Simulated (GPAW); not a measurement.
Two runs on Ga2S3 (Cc).

```cif
data_structure
_symmetry_space_group_name_H-M 'P 1'
_symmetry_Int_Tables_number 1
_cell_length_a 6.4082
_cell_length_b 6.4082
_cell_length_c 7.0210
_cell_angle_alpha 116.650
_cell_angle_beta 116.650
_cell_angle_gamma 59.863
_cell_volume 213.35
loop_
_atom_site_label
_atom_site_type_symbol
_atom_site_fract_x
_atom_site_fract_y
_atom_site_fract_z
_atom_site_occupancy
Ga1 Ga 0.63979 0.44447 0.12512 1
Ga2 Ga 0.44447 0.63979 0.62512 1
Ga3 Ga 0.26820 0.13232 0.11559 1
Ga4 Ga 0.13232 0.26820 0.61559 1
S5 S 0.90890 0.08110 0.98380 1
S6 S 0.08110 0.90890 0.48380 1
S7 S 0.43030 0.24530 0.49990 1
S8 S 0.24530 0.43030 0.99990 1
S9 S 0.59010 0.75810 0.00840 1
S10 S 0.75810 0.59010 0.50840 1
```

The cell and positions come from the Crystallography Open Database and are kept as given unless a step says otherwise.

The first (GPAW, G0W0 on LDA, PAW, 4×4×2 mesh, 333 bands, screening to 78 eV, Godby-Needs plasmon pole) moved the gap on the mesh from 1.69 eV to 3.27 eV.

What gap does the second give (GPAW, G0W0 on LDA, extrapolated in the cutoff, PAW, 4×4×2 mesh, screening to 130 eV, Godby-Needs plasmon pole)?

3.37 eV, that is +0.10 eV from the first. 

These stock PAW sets were not made for GW; the filled d or f shell of Ga lies in the frozen core, which bears on start and correction.

In the G0W0, extrapolated in the cutoff run levels were corrected at 1 k point alone, so a gap called «on the mesh» is the least over those, and an edge elsewhere would be missed.

Wall times in the study that this comes from, which may hold more runs than are used here (GPAW, LDA, Ga2S3, 10 atoms, cutoff 450 eV), all on 8 MPI ranks of Arm Neoverse V2, shared host:

| run | k-mesh | bands | screening cutoff | frequencies | wall time |
| --- | --- | --- | --- | --- | --- |
| SCF | 4×4×4 | – | – | – | 23 s |
| states at fixed density | 4×4×2 | 728 | – | – | 5.9 min |
| G0W0 | 4×4×2 | 333 | 78 eV | plasmon pole | 5.8 min |
| G0W0 | 4×4×2 | – | 130 eV | plasmon pole | 33 min |

Each time is that of one step. Some steps read the files of earlier runs, which need not all be listed here.

[Paths, hosts, dates, memory and timing lines, banners, echoed tables and standing remarks are left out of the program output.]

[Logs are printed without paths, hosts, clocks, repeated set-up lines and the standing remarks that a program may print on its own settings, such as how far it seeks lower states.]

[Runs of the session that timed out or met a known fault of the program may be left out.]

[Hosts, paths, dates, database ids (printed as entryN), source tags and the programs' standing remarks are cut or masked in the printed files.]
